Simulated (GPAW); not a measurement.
Planning a run of GPAW 26.7.0 on GaN (P6_3mc). The input:

```python
import json
import numpy as np
from gpaw.mpi import world
from gpaw import GPAW

calc = GPAW('gs.gpw').fixed_density(kpts={'size': (9, 9, 6), 'gamma': True},
    nbands=70,
    convergence={'bands': 60},
    txt='nscf.txt')
calc.write('full.gpw', mode='all')
res = {}
kpts = calc.get_ibz_k_points()
res['kpts'] = kpts
res['eigenvalues'] = [calc.get_eigenvalues(kpt=k) for k in range(len(kpts))]
res['n_electrons'] = calc.get_number_of_electrons()

if world.rank == 0:
    with open('result.json', 'w') as f:
        json.dump(res, f, default=lambda x: x.tolist())
```

The database entry behind the starting cell differs from later determinations by our own check (about 0.3 % short, ideal inner coordinate), so it need not match the best structure at ambient conditions.

```sh
mpirun -n 8 gpaw python run.py
```

The stored states that it reads are on a 9×9×6 mesh. The structure is hexagonal, space group P6_3mc (No. 186). Conventional cell: a = 3.180 Å, b = 3.180 Å, c = 5.166 Å, α = 90.00°, β = 90.00°, γ = 120.00°. Nearest to Ga lie 4 N at 1.94 to 1.95 Å. Nearest to N lie 4 Ga at 1.94 to 1.95 Å. Farther neighbours and most contacts between anions are not listed.

**Question.** Estimate wall time and host memory on 8 MPI ranks of Arm Neoverse V2, shared host.

It took 18 s; on shared hardware allow 9.2 s to 37 s. Peak host memory was 1.4 GiB.

[Paths, hosts, dates, memory and timing lines, banners, echoed tables and standing remarks are left out of the program output.]

[Logs are printed without paths, hosts, clocks, repeated set-up lines and the standing remarks that a program may print on its own settings, such as how far it seeks lower states.]

[Runs of the session that timed out or met a known fault of the program may be left out.]

[Hosts, paths, dates, database ids (printed as entryN), source tags and the programs' standing remarks are cut or masked in the printed files.]
